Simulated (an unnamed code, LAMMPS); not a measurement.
**Site preference of a vacancy of Te in amorphous Cd6Zn25Se6Te25 (62 atoms)**

Aim: make a vacancy of Te at several sites of amorphous Cd6Zn25Se6Te25 (62 atoms), relax each, and compare their energies.

Program: the unnamed code. Level of theory: Kohn-Sham DFT, PBE, PAW (set soft_1, large core), plane waves. Results are calculated unless marked as measured.

### Step 1. The starting structure

The cell holds 62 atoms: 6 Cd, 25 Zn, 6 Se and 25 Te. Cell: a = 12.142 Å, b = 12.142 Å, c = 12.142 Å, α = 90.0°, β = 90.0°, γ = 90.0°. 62 atoms (6 Cd, 25 Zn, 6 Se, 25 Te) placed at random at 5.54 g/cm³, melted at 2500 K for 10 ps at fixed volume with the Stillinger-Weber II-VI potential (Zhou et al., Phys. Rev. B 88, 085309 (2013)). Quenched from 2500 K to 300 K at 500 K/ps and fixed volume, held 5 ps.

Limits known from the start: The quench rate of 500 K/ps far exceeds what a furnace or splat quench reaches, so expect more defects and frozen-in strain than in a real sample. The network of bonds at the start is that of the classical potential that made the cell, and needn't be the one that DFT or experiment would give. Sampling is at Γ alone, for a cell whose shortest periodic width is 12 Å. No spin–orbit coupling is included, so levels derived from the heavy atoms are approximate.

### Step 2. Single point at the start

A single point comes first, to see the forces before anything moves.

input.yaml

```yaml
crystal:
  lattice:
    - [12.1417, 0.0, 0.0]
    - [0.0, 12.1417, 0.0]
    - [0.0, 0.0, 12.1417]
  atoms:
    - { symbol: Cd, position: [0.83752, 0.73383, 0.15824] }
    - { symbol: Cd, position: [0.52396, 0.44761, 0.99861] }
    - { symbol: Cd, position: [0.2178, 0.02357, 0.4806] }
    - { symbol: Cd, position: [0.19676, 0.84988, 0.2381] }
    - { symbol: Cd, position: [0.42919, 0.14541, 0.74839] }
    - { symbol: Cd, position: [0.32125, 0.50354, 0.33836] }
    - { symbol: Zn, position: [0.86814, 0.64963, 0.5776] }
    - { symbol: Zn, position: [0.85383, 0.88578, 0.35115] }
    - { symbol: Zn, position: [0.34375, 0.83699, 0.88299] }
    - { symbol: Zn, position: [0.69101, 0.14034, 0.51325] }
    - { symbol: Zn, position: [0.23079, 0.42322, 0.81411] }
    - { symbol: Zn, position: [0.913, 0.42931, 0.02938] }
    - { symbol: Zn, position: [0.02838, 0.54551, 0.31188] }
    - { symbol: Zn, position: [0.05486, 0.2709, 0.76388] }
    - { symbol: Zn, position: [0.54656, 0.27715, 0.23896] }
    - { symbol: Zn, position: [0.5315, 0.78633, 0.45033] }
    - { symbol: Zn, position: [0.60969, 0.97278, 0.9536] }
    - { symbol: Zn, position: [0.2005, 0.2139, 0.04651] }
    - { symbol: Zn, position: [0.32319, 0.61216, 0.67483] }
    - { symbol: Zn, position: [0.76159, 0.40849, 0.68921] }
    - { symbol: Zn, position: [0.93704, 0.06807, 0.02352] }
    - { symbol: Zn, position: [0.58979, 0.82376, 0.6708] }
    - { symbol: Zn, position: [0.12036, 0.99566, 0.83622] }
    - { symbol: Zn, position: [0.59335, 0.47318, 0.58902] }
    - { symbol: Zn, position: [0.17946, 0.80535, 0.51724] }
    - { symbol: Zn, position: [0.00566, 0.72551, 0.85275] }
    - { symbol: Zn, position: [0.47246, 0.72114, 0.1556] }
    - { symbol: Zn, position: [0.67912, 0.65862, 0.85868] }
    - { symbol: Zn, position: [0.09179, 0.16831, 0.35405] }
    - { symbol: Zn, position: [0.80331, 0.93426, 0.67827] }
    - { symbol: Zn, position: [0.41203, 0.142, 0.36591] }
    - { symbol: Se, position: [0.01619, 0.25327, 0.96404] }
    - { symbol: Se, position: [0.34312, 0.68113, 0.47946] }
    - { symbol: Se, position: [0.70246, 0.93177, 0.49323] }
    - { symbol: Se, position: [0.83154, 0.74853, 0.75426] }
    - { symbol: Se, position: [0.49229, 0.94064, 0.79614] }
    - { symbol: Se, position: [0.52207, 0.61515, 0.71669] }
    - { symbol: Te, position: [0.17407, 0.78831, 0.73995] }
    - { symbol: Te, position: [0.49928, 0.10129, 0.10595] }
    - { symbol: Te, position: [0.53095, 0.50502, 0.23198] }
    - { symbol: Te, position: [0.73282, 0.45448, 0.90051] }
    - { symbol: Te, position: [0.36947, 0.62394, 0.95337] }
    - { symbol: Te, position: [0.9907, 0.84844, 0.03896] }
    - { symbol: Te, position: [0.98765, 0.49636, 0.68402] }
    - { symbol: Te, position: [0.01585, 0.35076, 0.4493] }
    - { symbol: Te, position: [0.65002, 0.77387, 0.03803] }
    - { symbol: Te, position: [0.37202, 0.28866, 0.92695] }
    - { symbol: Te, position: [0.25937, 0.26478, 0.25499] }
    - { symbol: Te, position: [0.99829, 0.7298, 0.41952] }
    - { symbol: Te, position: [0.50005, 0.26308, 0.55513] }
    - { symbol: Te, position: [0.69239, 0.61055, 0.44628] }
    - { symbol: Te, position: [0.7464, 0.25761, 0.32963] }
    - { symbol: Te, position: [0.26356, 0.41106, 0.57718] }
    - { symbol: Te, position: [0.24622, 0.99404, 0.02382] }
    - { symbol: Te, position: [0.41978, 0.91082, 0.28887] }
    - { symbol: Te, position: [0.21122, 0.12606, 0.68676] }
    - { symbol: Te, position: [0.78762, 0.05081, 0.863] }
    - { symbol: Te, position: [0.07926, 0.54057, 0.94185] }
    - { symbol: Te, position: [0.18503, 0.63445, 0.1738] }
    - { symbol: Te, position: [0.8325, 0.50774, 0.22126] }
    - { symbol: Te, position: [0.85012, 0.20817, 0.64537] }
    - { symbol: Te, position: [0.91583, 0.07444, 0.25366] }
kpoints:
  mp_grid: { grid: [1, 1, 1] }
hamiltonian:
  xc: pbe
  pseudopotentials: { kind: paw, core: large, paw: { folder: soft_1 } }
scf:
  occupations: { method: fermi_dirac, width: 0.05 }
output:
  forces: true
```

Started as:

```
> dft run input.yaml --threads 4 --pin off --max-ram 8192MiB --backend cpu --events-out ev --progress --plain --runs-dir out
```

Numbers of over 12 decimals in the logs are rounded to 6 here.

The program printed:

```text
Engine: dft, aarch64-unknown-linux-gnu
Pseudopotentials: kind: paw
Pseudopotential: Cd, paw, valence charge 20, recommended cutoff 420 eV (normal), soft_1/Cd.paw
Pseudopotential: Zn, paw, valence charge 12, recommended cutoff 420 eV (normal), soft_1/Zn.paw
Pseudopotential: Se, paw, valence charge 6, recommended cutoff 420 eV (normal), soft_1/Se.paw#standard-large-core
Pseudopotential: Te, paw, valence charge 6, recommended cutoff 420 eV (normal), soft_1/Te.paw#standard-large-core
[... 5 lines on functional and potentials left out ...]
Crystal: 62 atoms, lattice volume = 1789.940 Å³
Basis set: ecut = 420 eV, 35033 PW (Γ), exchange–correlation on 180×180×180 points (8 copies of the dense FFT grid, shifted against one another)
Bands: 365, of which v1, the nominal top of the filled ones, is band 303 counted from 1 (302 counted from 0)
Symmetry: 1 space group operations
Space group: P1 (ITA 1), of the structure as read, at distance tolerance 1.2e-4 Å
k-points: 1
[... 9 lines on functional and potentials left out ...]
Initial density: superposition of atomic densities (chi_scale 0.1, normalization cell, long waves kept (reshape's long-wave potential 0.25 eV rms))
Initial wavefunctions: pseudopotential atomic-orbital guess
Functional: x = pbe(κ = 0.804, μ = 0.219515), c = pbe(β = 0.066725)
SCF iter   1: F=—  HF=-271611.341481 eV  |F-HF|=—  |Δ(HF+E_count)|=         —  Δρ=2.05e-2  dr2=2.43e1  ethr=3.10e-3  ⟨swp⟩=9.0  Hψ=1826  notcnv=0  defer=19
preconditioner: auto → LDOS  [metal: Δε(μ)=0.048 eV  Ē_g=9.042 eV  σ=0.050 eV  W_gap=0.24  n_scr=364 (ndim 8)  ℏωp=20.7 eV  f_vac=0.041  D(μ)=23.94/eV (n_scr^D=122)  β→1.0]
SCF iter   2: F=—  HF=-271609.444417 eV  |F-HF|=—  |Δ(HF+E_count)|=    1.90e0  Δρ=1.26e-2  dr2=1.17e1  ethr=3.10e-3  ⟨swp⟩=3.0  Hψ=707  notcnv=0  defer=40
SCF iter   3: F=—  HF=-271607.689197 eV  |F-HF|=—  |Δ(HF+E_count)|=    1.76e0  Δρ=4.90e-3  dr2=6.74e-1  ethr=1.94e-3  ⟨swp⟩=3.0  Hψ=712  notcnv=0  defer=37
SCF iter   4: F=—  HF=-271607.617098 eV  |F-HF|=—  |Δ(HF+E_count)|=   7.21e-2  Δρ=3.69e-3  dr2=1.92e-1  ethr=1.11e-4  ⟨swp⟩=4.0  Hψ=639  notcnv=0  defer=37
SCF iter   5: F=—  HF=-271607.560712 eV  |F-HF|=—  |Δ(HF+E_count)|=   5.64e-2  Δρ=9.58e-4  dr2=2.29e-2  ethr=3.16e-5  ⟨swp⟩=2.0  Hψ=661  notcnv=0  defer=37
SCF iter   6: F=—  HF=-271607.557557 eV  |F-HF|=—  |Δ(HF+E_count)|=   3.16e-3  Δρ=4.11e-4  dr2=5.18e-3  ethr=3.78e-6  ⟨swp⟩=3.0  Hψ=586  notcnv=0  defer=37
SCF iter   7: F=—  HF=-271607.556865 eV  |F-HF|=—  |Δ(HF+E_count)|=   6.92e-4  Δρ=1.60e-4  dr2=7.58e-4  ethr=8.56e-7  ⟨swp⟩=2.0  Hψ=577  notcnv=0  defer=37
SCF iter   8: F=—  HF=-271607.556755 eV  |F-HF|=—  |Δ(HF+E_count)|=   1.10e-4  Δρ=7.91e-5  dr2=1.40e-4  ethr=1.25e-7  ⟨swp⟩=2.0  Hψ=605  notcnv=0  defer=37
SCF iter   9: F=—  HF=-271607.556762 eV  |F-HF|=—  |Δ(HF+E_count)|=   7.27e-6  Δρ=4.14e-5  dr2=4.35e-5  ethr=2.32e-8  ⟨swp⟩=2.0  Hψ=547  notcnv=0  defer=37
SCF iter  10: F=—  HF=-271607.558687 eV  |F-HF|=—  |Δ(HF+E_count)|=   1.93e-3  Δρ=1.53e-5  dr2=9.53e-6  ethr=7.18e-9  ⟨swp⟩=2.0  Hψ=547  notcnv=0  defer=37
SCF iter  11: F=—  HF=-271607.558687 eV  |F-HF|=—  |Δ(HF+E_count)|=   3.41e-8  Δρ=7.96e-6  dr2=2.56e-6  ethr=1.57e-9  ⟨swp⟩=2.0  Hψ=604  notcnv=0  defer=37
SCF iter  12: F=—  HF=-271607.558687 eV  |F-HF|=—  |Δ(HF+E_count)|=   2.27e-7  Δρ=4.75e-6  dr2=9.01e-7  ethr=4.22e-10  ⟨swp⟩=2.0  Hψ=577  notcnv=0  defer=37
SCF iter  13: F=—  HF=-271607.558687 eV  |F-HF|=—  |Δ(HF+E_count)|=   1.05e-7  Δρ=3.46e-6  dr2=3.31e-7  ethr=1.49e-10  ⟨swp⟩=2.0  Hψ=542  notcnv=0  defer=37
SCF iter  14: F=-271607.558687 eV  HF=-271607.558687 eV  |F-HF|=7.61e-8  |Δ(HF+E_count)|=   5.77e-8  Δρ=1.47e-6  dr2=9.77e-8  ethr=1.65e-11  ⟨swp⟩=3.0  Hψ=1491  notcnv=0
SCF 1 converged in 14 iterations: F = -271607.558687 eV  dr2 = 9.77e-8
  greatest PAW one-centre occupation: 1.000 electrons in one spin orbital (limit 2), on the Cd atom at site 2 (counted from 0), in its partial waves of l = 0
SCF converged after 14 iterations
Free energy (F): -271607.558687 eV
Harris-Foulkes:  -271607.558687 eV  (|F-HF|=7.61e-8)
Internal energy: -271607.334422 eV  (E = F + TS)
E sigma→0 (E₀):  -271607.446554 eV
Entropy (-TS):   -0.224265 eV (-3.617 meV/atom)
Fermi energy:    6.093323 eV
--- Per-component energies (eV) ---
  E_band       = -3468.949809
  E_kinetic    = 8567.830965
  E_local      = -90088.843869  (includes V_loc(G=0)·N_el)
  E_nonlocal   = 22228.462677
  E_hartree    = 37335.492161
  E_xc         = -12257.755237
  E_vxc        = -5113.444372  (∫ρ·V_xc dr)
  E_paw        = -196782.533688  (= ΣΔE_a)
  E_vpaw       = -13733.934232  (= ΣTr[D̂ρ^β])
  E_aug_tail   = -0.004179  (compensation charges beyond the density's cutoff)
  E_ewald      = -40609.983253
  E_smearing   = -0.224265  (= −TS)
  E_closure    = -0.000000  (closes the sum)
  Σ components = -271607.558687   (vs F -271607.558687, Δ=0.00e0)
--- Forces (eV/Å), atoms counted from 1 ---
  atom   1  Cd     0.04623952    -0.38533956     0.46214170
  atom   2  Cd     0.04394073     0.08764725     0.29032367
  atom   3  Cd    -0.13831142    -0.38628574    -0.59463747
  atom   4  Cd    -0.09272043     0.60408412     0.00205200
  atom   5  Cd     0.34356449     0.30668633     0.08624841
  atom   6  Cd    -0.30491016     0.02861871    -0.11747913
  atom   7  Zn    -0.41654771    -0.01526692    -0.02964077
  atom   8  Zn    -0.02626407    -0.11369389    -0.06015297
  atom   9  Zn    -0.20426903    -0.31664466     0.11965545
  atom  10  Zn    -0.27973852     0.26623694    -0.39448693
  atom  11  Zn     0.20601793     0.12529229    -0.15179383
  atom  12  Zn    -0.18549590     0.09791681     0.32628568
  atom  13  Zn     0.05866744    -0.50981678    -0.37573141
  atom  14  Zn    -0.18181433     0.12756243    -0.45731200
[...]
atom  61  Te     0.47526662     0.06371019     0.14567174
  atom  62  Te    -0.00650667     0.34307377    -0.26779400
  max |Σ_I F_I| component: 1.22e-5 eV/Å
```

It took 29 s on 4 threads of Arm Neoverse V1, shared host; peak memory 2.3 GiB; 1.9 min of CPU time.

The program notes that potentials were chosen by core size.

The r.m.s. force at the start is 0.35 eV/Å.

### Step 3. Relaxation

The atoms are relaxed in the fixed cell, aiming at the force tolerance of the input.

input.yaml

```yaml
crystal:
  lattice:
    - [12.1417, 0.0, 0.0]
    - [0.0, 12.1417, 0.0]
    - [0.0, 0.0, 12.1417]
  atoms:
    [... the 62 atom lines of step 2 ...]
kpoints:
  mp_grid: { grid: [1, 1, 1] }
hamiltonian:
  xc: pbe
  pseudopotentials: { kind: paw, core: large, paw: { folder: soft_1 } }
scf:
  occupations: { method: fermi_dirac, width: 0.05 }
output:
  forces: true
relax:
  f_tol: 0.05
  max_steps: 120
```

The program printed:

```text
[...]
Crystal: 62 atoms, lattice volume = 1789.940 Å³
Basis set: ecut = 420 eV, 35033 PW (Γ), exchange–correlation on 180×180×180 points (8 copies of the dense FFT grid, shifted against one another)
Bands: 365, of which v1, the nominal top of the filled ones, is band 303 counted from 1 (302 counted from 0)
Symmetry: 1 space group operations
[...]
k-points: 1
[...]
SCF iter   1: F=—  HF=-271611.341475 eV  |F-HF|=—  |Δ(HF+E_count)|=         —  Δρ=2.05e-2  dr2=2.43e1  ethr=3.10e-3  ⟨swp⟩=9.0  Hψ=1826  notcnv=0  defer=19
[...]
SCF iter   8: F=—  HF=-271607.558703 eV  |F-HF|=—  |Δ(HF+E_count)|=   5.95e-5  Δρ=7.91e-5  dr2=1.41e-4  ethr=1.25e-7  ⟨swp⟩=2.0  Hψ=605  notcnv=0  defer=37
SCF iter   9: F=-271607.558658 eV  HF=-271607.558689 eV  |F-HF|=3.15e-5  |Δ(HF+E_count)|=   1.37e-5  Δρ=3.91e-5  dr2=4.22e-5  ethr=1.03e-8  ⟨swp⟩=3.0  Hψ=1478  notcnv=0
SCF 1 converged in 9 iterations: F = -271607.558658 eV  dr2 = 4.22e-5
[...]
relax step   1: F+E_penalty+E_count = -271607.55865760 eV  Δ(F+E_penalty+E_count) = +0.000e0 eV  max|allowed force component| = 1.300e0 eV/Å  Δτ_max = 0.0000 Å  (9 SCF iters, dr2 threshold 6.25e-5 eV, accepted)
[...]
relax step   2: F+E_penalty+E_count = -271609.55752284 eV  Δ(F+E_penalty+E_count) = -1.999e0 eV  max|allowed force component| = 5.085e-1 eV/Å  Δτ_max = 0.1948 Å  (6 SCF iters, dr2 threshold 1.00e-4 eV, accepted)
[...]
relax step   3: F+E_penalty+E_count = -271610.79488069 eV  Δ(F+E_penalty+E_count) = -1.237e0 eV  max|allowed force component| = 3.057e-1 eV/Å  Δτ_max = 0.1985 Å  (7 SCF iters, dr2 threshold 1.62e-5 eV, accepted)
relax step   4: F+E_penalty+E_count = -271611.65372784 eV  Δ(F+E_penalty+E_count) = -8.588e-1 eV  max|allowed force component| = 2.802e-1 eV/Å  Δτ_max = 0.1948 Å  (7 SCF iters, dr2 threshold 1.43e-5 eV, accepted)
relax step   5: F+E_penalty+E_count = -271612.21710634 eV  Δ(F+E_penalty+E_count) = -5.634e-1 eV  max|allowed force component| = 2.707e-1 eV/Å  Δτ_max = 0.1949 Å  (8 SCF iters, dr2 threshold 2.84e-5 eV, accepted)
relax step   6: F+E_penalty+E_count = -271612.54450319 eV  Δ(F+E_penalty+E_count) = -3.274e-1 eV  max|allowed force component| = 2.567e-1 eV/Å  Δτ_max = 0.1946 Å  (6 SCF iters, dr2 threshold 6.16e-5 eV, accepted)
relax step   7: F+E_penalty+E_count = -271612.81127945 eV  Δ(F+E_penalty+E_count) = -2.668e-1 eV  max|allowed force component| = 2.174e-1 eV/Å  Δτ_max = 0.1914 Å  (6 SCF iters, dr2 threshold 5.93e-5 eV, accepted)
relax step   8: F+E_penalty+E_count = -271612.99922243 eV  Δ(F+E_penalty+E_count) = -1.879e-1 eV  max|allowed force component| = 1.452e-1 eV/Å  Δτ_max = 0.1950 Å  (6 SCF iters, dr2 threshold 3.39e-5 eV, accepted)
relax step   9: F+E_penalty+E_count = -271613.13630933 eV  Δ(F+E_penalty+E_count) = -1.371e-1 eV  max|allowed force component| = 6.448e-1 eV/Å  Δτ_max = 0.1938 Å  (8 SCF iters, dr2 threshold 9.40e-6 eV, accepted)
relax step  10: F+E_penalty+E_count = -271613.39546136 eV  Δ(F+E_penalty+E_count) = -2.592e-1 eV  max|allowed force component| = 3.836e-1 eV/Å  Δτ_max = 0.1921 Å  (5 SCF iters, dr2 threshold 1.00e-4 eV, accepted)
relax step  11: F+E_penalty+E_count = -271613.65529203 eV  Δ(F+E_penalty+E_count) = -2.598e-1 eV  max|allowed force component| = 3.240e-1 eV/Å  Δτ_max = 0.1957 Å  (6 SCF iters, dr2 threshold 5.21e-5 eV, accepted)
relax step  12: F+E_penalty+E_count = -271613.91641316 eV  Δ(F+E_penalty+E_count) = -2.611e-1 eV  max|allowed force component| = 2.936e-1 eV/Å  Δτ_max = 0.1957 Å  (6 SCF iters, dr2 threshold 3.71e-5 eV, accepted)
relax step  13: F+E_penalty+E_count = -271614.15644165 eV  Δ(F+E_penalty+E_count) = -2.400e-1 eV  max|allowed force component| = 5.221e-1 eV/Å  Δτ_max = 0.1950 Å  (6 SCF iters, dr2 threshold 6.15e-5 eV, accepted)
relax step  14: F+E_penalty+E_count = -271614.36916466 eV  Δ(F+E_penalty+E_count) = -2.127e-1 eV  max|allowed force component| = 3.020e-1 eV/Å  Δτ_max = 0.1950 Å  (5 SCF iters, dr2 threshold 1.00e-4 eV, accepted)
relax step  15: F+E_penalty+E_count = -271614.51548563 eV  Δ(F+E_penalty+E_count) = -1.463e-1 eV  max|allowed force component| = 2.094e-1 eV/Å  Δτ_max = 0.2000 Å  (6 SCF iters, dr2 threshold 3.05e-5 eV, accepted)
relax step  16: F+E_penalty+E_count = -271614.65569346 eV  Δ(F+E_penalty+E_count) = -1.402e-1 eV  max|allowed force component| = 1.302e-1 eV/Å  Δτ_max = 0.1951 Å  (7 SCF iters, dr2 threshold 1.47e-5 eV, accepted)
relax step  17: F+E_penalty+E_count = -271614.74269111 eV  Δ(F+E_penalty+E_count) = -8.700e-2 eV  max|allowed force component| = 1.575e-1 eV/Å  Δτ_max = 0.1964 Å  (8 SCF iters, dr2 threshold 6.55e-6 eV, accepted)
relax step  18: F+E_penalty+E_count = -271614.80396451 eV  Δ(F+E_penalty+E_count) = -6.127e-2 eV  max|allowed force component| = 1.708e-1 eV/Å  Δτ_max = 0.1954 Å  (7 SCF iters, dr2 threshold 9.59e-6 eV, accepted)
relax step  19: F+E_penalty+E_count = -271614.84184083 eV  Δ(F+E_penalty+E_count) = -3.788e-2 eV  max|allowed force component| = 1.711e-1 eV/Å  Δτ_max = 0.1358 Å  (6 SCF iters, dr2 threshold 2.92e-5 eV, accepted)
relax step  20: F+E_penalty+E_count = -271614.80637130 eV  Δ(F+E_penalty+E_count) = +3.547e-2 eV  max|allowed force component| = 2.293e-1 eV/Å  Δτ_max = 0.1988 Å  (7 SCF iters, dr2 threshold 2.93e-5 eV, rejected (line search))
relax step  21: F+E_penalty+E_count = -271614.88417878 eV  Δ(F+E_penalty+E_count) = -4.234e-2 eV  max|allowed force component| = 6.535e-2 eV/Å  Δτ_max = 0.0956 Å  (10 SCF iters, accepted)
relax step  22: F+E_penalty+E_count = -271614.89904122 eV  Δ(F+E_penalty+E_count) = -1.486e-2 eV  max|allowed force component| = 7.481e-2 eV/Å  Δτ_max = 0.0950 Å  (9 SCF iters, accepted)
relax step  23: F+E_penalty+E_count = -271614.91510850 eV  Δ(F+E_penalty+E_count) = -1.607e-2 eV  max|allowed force component| = 9.166e-2 eV/Å  Δτ_max = 0.1439 Å  (9 SCF iters, accepted)
relax step  24: F+E_penalty+E_count = -271614.92667342 eV  Δ(F+E_penalty+E_count) = -1.156e-2 eV  max|allowed force component| = 2.111e-1 eV/Å  Δτ_max = 0.1894 Å  (7 SCF iters, dr2 threshold 8.40e-6 eV, accepted)
relax step  25: F+E_penalty+E_count = -271614.95289559 eV  Δ(F+E_penalty+E_count) = -2.622e-2 eV  max|allowed force component| = 7.720e-2 eV/Å  Δτ_max = 0.0583 Å  (5 SCF iters, dr2 threshold 4.46e-5 eV, accepted)
relax step  26: F+E_penalty+E_count = -271614.98784575 eV  Δ(F+E_penalty+E_count) = -3.495e-2 eV  max|allowed force component| = 1.511e-1 eV/Å  Δτ_max = 0.1677 Å  (10 SCF iters, accepted)
relax step  27: F+E_penalty+E_count = -271615.04912844 eV  Δ(F+E_penalty+E_count) = -6.128e-2 eV  max|allowed force component| = 1.461e-1 eV/Å  Δτ_max = 0.1952 Å  (8 SCF iters, dr2 threshold 3.05e-6 eV, accepted)
relax step  28: F+E_penalty+E_count = -271615.10968199 eV  Δ(F+E_penalty+E_count) = -6.055e-2 eV  max|allowed force component| = 1.083e-1 eV/Å  Δτ_max = 0.1964 Å  (7 SCF iters, dr2 threshold 1.99e-5 eV, accepted)
relax step  29: F+E_penalty+E_count = -271615.13840088 eV  Δ(F+E_penalty+E_count) = -2.872e-2 eV  max|allowed force component| = 1.408e-1 eV/Å  Δτ_max = 0.1080 Å  (7 SCF iters, dr2 threshold 6.45e-6 eV, accepted)
relax step  30: F+E_penalty+E_count = -271615.10593690 eV  Δ(F+E_penalty+E_count) = +3.246e-2 eV  max|allowed force component| = 1.670e-1 eV/Å  Δτ_max = 0.2000 Å  (8 SCF iters, dr2 threshold 1.09e-5 eV, rejected (line search))
[...]
relax step  31: F+E_penalty+E_count = -271615.16657929 eV  Δ(F+E_penalty+E_count) = -2.818e-2 eV  max|allowed force component| = 3.703e-2 eV/Å  Δτ_max = 0.0961 Å  (10 SCF iters, accepted)
SCF converged after 10 iterations
Free energy (F): -271615.166579 eV
[...]
Internal energy: -271615.165207 eV  (E = F + TS)
E sigma→0 (E₀):  -271615.165893 eV
Entropy (-TS):   -0.001373 eV (-0.022 meV/atom)
Fermi energy:    6.123462 eV
[...]
Σ components = -271615.166579   (vs F -271615.166579, Δ=0.00e0)
--- Forces (eV/Å), atoms counted from 1 ---
  atom   1  Cd    -0.00127812    -0.02026503     0.01411742
  atom   2  Cd    -0.01172203     0.00510052     0.00101320
  atom   3  Cd     0.00792190    -0.00577037    -0.00470383
  atom   4  Cd    -0.01346972    -0.01461303    -0.01042270
[...]
atom  62  Te    -0.00983897    -0.01194363    -0.00840212
  max |Σ_I F_I| component: 9.76e-6 eV/Å
--- Relaxed structure (31 steps of the walk, 29 accepted, 0 SCFs on fresh bases) ---
  F+E_penalty+E_count = -271615.16657929 eV   max|allowed force component| = 3.703e-2 eV/Å
  atoms:
    - { symbol: Cd, position: [0.797497, 0.728675, 0.217532] }
    - { symbol: Cd, position: [0.483691, 0.454189, 1.021907] }
    - { symbol: Cd, position: [0.176501, 0.010167, 0.375475] }
    - { symbol: Cd, position: [0.218507, 0.769775, 0.166384] }
[...]
- { symbol: Te, position: [0.901922, 0.073074, 0.262986] }
```

Elapsed: 8.2 min, on 4 threads; peak memory 2.3 GiB; 32 min of CPU time.

The relaxation converged after 31 steps, 7.61 eV below its start, with a largest force component of 0.037 eV/Å.

[end of part 1 of 3]

[Logs are printed without paths, hosts, clocks, repeated set-up lines and the standing remarks that a program may print on its own settings, such as how far it seeks lower states.]

[Hosts, paths, dates, database ids (printed as entryN), source tags and the programs' standing remarks are cut or masked in the printed files.]
